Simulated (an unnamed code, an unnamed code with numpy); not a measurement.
# BeTe: band edges against volume, part 4 of 4

Aim: follow the gap, extrema and masses of BeTe with volume. The cell was relaxed beforehand at this level; its volume lies 6.0 % under that of the starting entry.

unnamed code; DFT LDA, scalar-relativistic, plane waves, PAW.

So far, gap on the ground-state mesh (eV): step 2 (tighter thresholds) 2.06; step 3 (another volume, V/V0 1.06) 2.22; step 8 (effective masses, V/V0 1.03) 2.18; step 11 (effective masses, V/V0 0.97) 1.94; step 14 (effective masses, V/V0 0.94) 1.80.

## 16. Band mesh and path, band mesh 12×12×8, V/V0 0.9

File input.yaml:

```yaml
crystal:
  lattice:
    - [3.7731781308, 0.0, 0.0]
    - [-1.8865890654, 3.2676681142, 0.0]
    - [0.0, 0.0, 6.2512687897]
  atoms:
    - { symbol: Be, position: [0.6666666667, 0.3333333333, 0.5012659203] }
    - { symbol: Be, position: [0.3333333333, 0.6666666667, 0.0012659203] }
    - { symbol: Te, position: [0.6666666667, 0.3333333333, 0.8737350797] }
    - { symbol: Te, position: [0.3333333333, 0.6666666667, 0.3737350797] }
kpoints:
  mp_grid: { grid: [9, 9, 4] }
  band_path:
    path:
      - [[0.0, 0.0, 0.0], [0.5, 0.0, 0.0], [0.33333333, 0.33333333, 0.0], [0.0, 0.0, 0.0], [0.0, 0.0, 0.5], [0.5, 0.0, 0.5], [0.33333333, 0.33333333, 0.5], [0.0, 0.0, 0.5]]
      - [[0.5, 0.0, 0.5], [0.5, 0.0, 0.0]]
      - [[0.33333333, 0.33333333, 0.5], [0.33333333, 0.33333333, 0.0]]
    npoints: 8
hamiltonian:
  xc: lda
scf:
  occupations: { method: gaussian, width: 0.01 }
  n_extra_bands: 10
output:
  eigenvalues: true
  boltztrap: { nscf_kmesh: [12, 12, 8] }
checkpoint:
  read: start.run
  write: ck
  compress: false
  write_wavefunctions: false
  write_every: 100000
```

On the command line:

```bash
> dft run input.yaml --threads 4 --pin off --max-ram 8192MiB --backend cpu --events-out ev --progress --plain --runs-dir out
```

Numbers of over 12 decimals in the logs are rounded to 6 here.

Output:

```text
[...]
Crystal: 4 atoms, lattice volume = 77.075 Å³
Basis set: ecut = 420 eV, 1521 PW (Γ)
Bands: 28, of which v1, the nominal top of the filled ones, is band 18 counted from 1 (17 counted from 0)
Symmetry: 12 space group operations
[...]
k-points: 36 of 324 (time reversal used)
[...]
--- Band table (eV; the first three rows and the last of 36) ---
  k-point 0: bands = [... 14 lower, 7.8917, 9.1184, 9.4295, 9.4295, 12.5355, 12.5734, 12.5734, 12.8415, ... 6 higher]
  k-point 1: bands = [... 14 lower, 8.0625, 8.0625, 9.1205, 9.1205, 12.6335, 12.8712, 12.8712, 13.1389, ... 6 higher]
  k-point 2: bands = [... 14 lower, 8.5301, 8.5301, 8.5301, 8.5301, 12.8982, 12.8982, 13.5619, 13.5619, ... 6 higher]
  k-point 35: bands = [... 14 lower, 4.5748, 4.5748, 7.2578, 7.2578, 12.7028, 12.7028, 13.9441, 13.9441, ... 6 higher]
[key lines of the parts left out:]
SCF converged after 3 iterations
Free energy (F): -13832.084568 eV
Fermi energy:    10.227135 eV
```

It took 12 s on 4 threads of Arm Neoverse N1, shared host; peak memory 0.38 GiB; 47 s of CPU time.

## 17. Effective masses, V/V0 0.9

input.yaml, the sections that differ from step 16:

```yaml
kpoints:
  mp_grid: { grid: [9, 9, 4] }
output:
  eigenvalues: true
  eigenstates:
    kpoints:
      - [0.333333333, 0.333333333, 0.0]
      - [0.338137493, 0.330931254, 0.0]
      - [0.333333333, 0.337493858, 0.0]
      - [0.333333333, 0.333333333, 0.007959363]
      - [0.336730387, 0.334576741, 0.0]
      - [0.336730387, 0.328692871, 0.0]
      - [0.336730387, 0.331634806, 0.005628119]
      - [0.336730387, 0.331634806, -0.005628119]
      [... 151 more points cut here ...]
# crystal, hamiltonian, scf, checkpoint: as in step 16
```

Output:

```text
[...]
Crystal: 4 atoms, lattice volume = 77.075 Å³
Basis set: ecut = 420 eV, 1521 PW (Γ)
Bands: 28, of which v1, the nominal top of the filled ones, is band 18 counted from 1 (17 counted from 0)
Symmetry: 12 space group operations
[...]
k-points: 36 of 324 (time reversal used)
[...]
--- Band table (eV; the first three rows and the last of 36) ---
  k-point 0: bands = [... 14 lower, 7.8917, 9.1184, 9.4295, 9.4295, 12.5355, 12.5734, 12.5734, 12.8415, ... 6 higher]
  k-point 1: bands = [... 14 lower, 8.0625, 8.0625, 9.1205, 9.1205, 12.6335, 12.8712, 12.8712, 13.1389, ... 6 higher]
  k-point 2: bands = [... 14 lower, 8.5301, 8.5301, 8.5301, 8.5301, 12.8982, 12.8982, 13.5619, 13.5619, ... 6 higher]
  k-point 35: bands = [... 14 lower, 4.5748, 4.5748, 7.2578, 7.2578, 12.7028, 12.7028, 13.9441, 13.9441, ... 6 higher]
[key lines of the parts left out:]
SCF converged after 3 iterations
Free energy (F): -13832.084568 eV
Fermi energy:    10.227135 eV
```

Run time: 14 s. Hardware: 4 threads; peak memory 0.42 GiB; 56 s of CPU time.

Principal masses from central differences at 0.008 and 0.03 1/Å; none where several bands meet, where no mass tensor could be fitted or where the gap at the point is too small for a parabola. Band extrema:

```tsv
band	point	k1	k2	k3	valleys in the zone	degeneracy	E - E_VBM (eV)	direct gap there (eV)	m1 (m_e)	m2 (m_e)	m3 (m_e)	DOS mass of one valley (m_e)	conductivity mass (m_e)	non-parabolicity (1/eV)
conduction	K	0.3333	0.3333	0	2	1	1.595	5.248	0.252	0.421	0.421	0.355	0.344	-
conduction	M	0	-0.5	0	3	1	1.883	3.414	0.138	1.37	1.39	0.639	0.344	-
valence	Γ	0	0	0	1	2	0	3.106	-	-	-	-	-	-
```

At V/V0 = 0.9 the gap is 1.60 eV, from Γ to K, against 1.80 eV (Γ to K) at 0.94.

## 18. Another volume, V/V0 0.85

The next volume of the series.

The cell differs from the one that the last finished run ended in (a 3.773 → 3.705 Å, b 3.773 → 3.705 Å, c 6.251 → 6.122 Å).

File input.yaml:

```yaml
crystal:
  lattice:
    - [3.7052304727, 0.0, 0.0]
    - [-1.8526152363, 3.2088237162, 0.0]
    - [0.0, 0.0, 6.1224994134]
  atoms:
    - { symbol: Be, position: [0.6666666667, 0.3333333333, 0.5008167207] }
    - { symbol: Be, position: [0.3333333333, 0.6666666667, 0.0008167207] }
    - { symbol: Te, position: [0.6666666667, 0.3333333333, 0.8741842793] }
    - { symbol: Te, position: [0.3333333333, 0.6666666667, 0.3741842793] }
kpoints:
  mp_grid: { grid: [9, 9, 4] }
hamiltonian:
  xc: lda
scf:
  occupations: { method: gaussian, width: 0.02 }
output:
  forces: true
  stress: true
  eigenvalues: true
relax:
  adjacent_minimum: "off"
  f_tol: 0.001
  max_steps: 60
  cell: { stress_tol: 0.02, fix: [volume] }
```

Output:

```text
[...]
Crystal: 4 atoms, lattice volume = 72.793 Å³
Basis set: ecut = 420 eV, 1401 PW (Γ)
Bands: 22, of which v1, the nominal top of the filled ones, is band 18 counted from 1 (17 counted from 0)
Symmetry: 12 space group operations
[...]
k-points: 36 of 324 (time reversal used)
[...]
cell:  # Å, volume = 72.7930 Å³
    - [3.699731, -2.8824676836515425e-11, 0]
    - [-1.849866, 3.204061, 0]
    - [0, 1.683965598493105e-19, 6.140714]
  atoms:
    - { symbol: Be, position: [0.666667, 0.333333, 0.501540] }
    - { symbol: Be, position: [0.333333, 0.666667, 0.00153967] }
    - { symbol: Te, position: [0.666667, 0.333333, 0.873461] }
    - { symbol: Te, position: [0.333333, 0.666667, 0.373461] }
[key lines of the parts left out:]
SCF converged after 6 iterations
Free energy (F): -13831.787281 eV
Fermi energy:    11.026615 eV
P = ⅓ Tr σ = 14.2526 GPa (142.526 kbar)
```

Wall time 17 s (4 threads); peak memory 0.41 GiB.

## 19. Band mesh and path, band mesh 18×18×8, V/V0 0.85

File input.yaml:

```yaml
crystal:
  lattice:
    - [3.6997310725, 0.0, 0.0]
    - [-1.8498655362, 3.204061096, 0.0]
    - [0.0, 0.0, 6.140714304]
  atoms:
    - { symbol: Be, position: [0.6666666667, 0.3333333333, 0.5015396701] }
    - { symbol: Be, position: [0.3333333333, 0.6666666667, 0.0015396701] }
    - { symbol: Te, position: [0.6666666667, 0.3333333333, 0.8734613299] }
    - { symbol: Te, position: [0.3333333333, 0.6666666667, 0.3734613299] }
kpoints:
  mp_grid: { grid: [9, 9, 4] }
  band_path:
    path:
      - [[0.0, 0.0, 0.0], [0.5, 0.0, 0.0], [0.33333333, 0.33333333, 0.0], [0.0, 0.0, 0.0], [0.0, 0.0, 0.5], [0.5, 0.0, 0.5], [0.33333333, 0.33333333, 0.5], [0.0, 0.0, 0.5]]
      - [[0.5, 0.0, 0.5], [0.5, 0.0, 0.0]]
      - [[0.33333333, 0.33333333, 0.5], [0.33333333, 0.33333333, 0.0]]
    npoints: 8
hamiltonian:
  xc: lda
scf:
  occupations: { method: gaussian, width: 0.01 }
  n_extra_bands: 10
output:
  eigenvalues: true
  boltztrap: { nscf_kmesh: [18, 18, 8] }
checkpoint:
  read: start.run
  write: ck
  compress: false
  write_wavefunctions: false
  write_every: 100000
```

Output:

```text
[...]
Crystal: 4 atoms, lattice volume = 72.793 Å³
Basis set: ecut = 420 eV, 1401 PW (Γ)
Bands: 28, of which v1, the nominal top of the filled ones, is band 18 counted from 1 (17 counted from 0)
Symmetry: 12 space group operations
[...]
k-points: 36 of 324 (time reversal used)
[...]
--- Band table (eV; the first three rows and the last of 36) ---
  k-point 0: bands = [... 14 lower, 8.7000, 9.9995, 10.3748, 10.3748, 13.4017, 13.4017, 13.6293, 13.6960, ... 6 higher]
  k-point 1: bands = [... 14 lower, 8.8831, 8.8831, 10.0307, 10.0307, 13.7147, 13.7234, 13.7234, 14.0753, ... 6 higher]
  k-point 2: bands = [... 14 lower, 9.3867, 9.3867, 9.3867, 9.3867, 13.9368, 13.9368, 14.4546, 14.4546, ... 6 higher]
  k-point 35: bands = [... 14 lower, 5.1079, 5.1079, 7.9967, 7.9967, 13.6353, 13.6353, 14.7515, 14.7515, ... 6 higher]
[key lines of the parts left out:]
SCF converged after 3 iterations
Free energy (F): -13831.787281 eV
Fermi energy:    11.026614 eV
```

Elapsed: 19 s, on 4 threads; peak memory 0.44 GiB; 75 s of CPU time.

## 20. Curvature at the band edges, V/V0 0.85

input.yaml, the sections that differ from step 19:

```yaml
kpoints:
  mp_grid: { grid: [9, 9, 4] }
output:
  eigenvalues: true
  eigenstates:
    kpoints:
      - [0.333333333, 0.333333333, 0.0]
      - [0.338043977, 0.330978011, 0.0]
      - [0.333333333, 0.337412871, 0.0]
      - [0.333333333, 0.333333333, 0.0078186]
      - [0.336664262, 0.334552538, 0.0]
      - [0.336664262, 0.328783201, 0.0]
      - [0.336664262, 0.331667869, 0.005528585]
      - [0.336664262, 0.331667869, -0.005528585]
      [... 151 more points cut here ...]
# crystal, hamiltonian, scf, checkpoint: as in step 19
```

Output:

```text
[...]
Crystal: 4 atoms, lattice volume = 72.793 Å³
Basis set: ecut = 420 eV, 1401 PW (Γ)
Bands: 28, of which v1, the nominal top of the filled ones, is band 18 counted from 1 (17 counted from 0)
Symmetry: 12 space group operations
[...]
k-points: 36 of 324 (time reversal used)
[...]
--- Band table (eV; the first three rows and the last of 36) ---
  k-point 0: bands = [... 14 lower, 8.7000, 9.9995, 10.3748, 10.3748, 13.4017, 13.4017, 13.6293, 13.6960, ... 6 higher]
  k-point 1: bands = [... 14 lower, 8.8831, 8.8831, 10.0307, 10.0307, 13.7147, 13.7234, 13.7234, 14.0753, ... 6 higher]
  k-point 2: bands = [... 14 lower, 9.3867, 9.3867, 9.3867, 9.3867, 13.9368, 13.9368, 14.4546, 14.4546, ... 6 higher]
  k-point 35: bands = [... 14 lower, 5.1079, 5.1079, 7.9967, 7.9967, 13.6353, 13.6353, 14.7515, 14.7515, ... 6 higher]
[key lines of the parts left out:]
SCF converged after 3 iterations
Free energy (F): -13831.787281 eV
Fermi energy:    11.026614 eV
```

It took 15 s on 4 threads; peak memory 0.41 GiB; 58 s of CPU time.

At V/V0 = 0.85 the gap is 1.30 eV, from Γ to K, against 1.60 eV (Γ to K) at 0.9.

## 21. The series

This step: DFT LDA, scalar-relativistic, plane waves, PAW (unnamed code with numpy post-processing).

Series, by row:

```tsv
V/V0	pressure (GPa)	gap (eV)	VBM	CBM	electron conductivity mass (m_e)	hole conductivity mass (m_e)
1.06	-3.3	2.197	Γ	M	0.365	0.646
1.03	-1.77	2.151	Γ	M	0.361	0.622
0.97	2.06	1.937	Γ	K	0.358	0.593
0.94	4.45	1.799	Γ	K	0.352	0.572
0.9	8.25	1.595	Γ	K	0.344	0.543
0.85	14.25	1.304	Γ	K	0.335	0.49
```

Gap against pressure:

```tsv
pressure (GPa)	gap (eV)
-3.30	2.20
-1.77	2.15
2.06	1.94
4.45	1.80
8.25	1.60
14.25	1.30
```

## 22. Summary of results

```
V/V0, first and last                             : 1.06 and 0.85
pressure (GPa), first and last                   : -3.3 and 14.25
gap (eV), first and last                         : 2.197 and 1.304
CBM, first and last                              : M and K
electron conductivity mass (m_e), first and last : 0.365 and 0.335
hole conductivity mass (m_e), first and last     : 0.646 and 0.49
```

In words: The conduction-band minimum moves to another point within the series. The gap narrows with pressure over the whole range. A real crystal may change phase within this range. Semilocal functionals usually give gaps that are too small, and light masses that are too light along with them. Spin–orbit coupling is left out, which can shift and split bands of the heavier elements.

[Launcher and loader lines and one remark on files are left out of these logs.]

[Logs are printed without paths, hosts, clocks, repeated set-up lines and the standing remarks that a program may print on its own settings, such as how far it seeks lower states.]

[Hosts, paths, dates, database ids (printed as entryN), source tags and the programs' standing remarks are cut or masked in the printed files.]
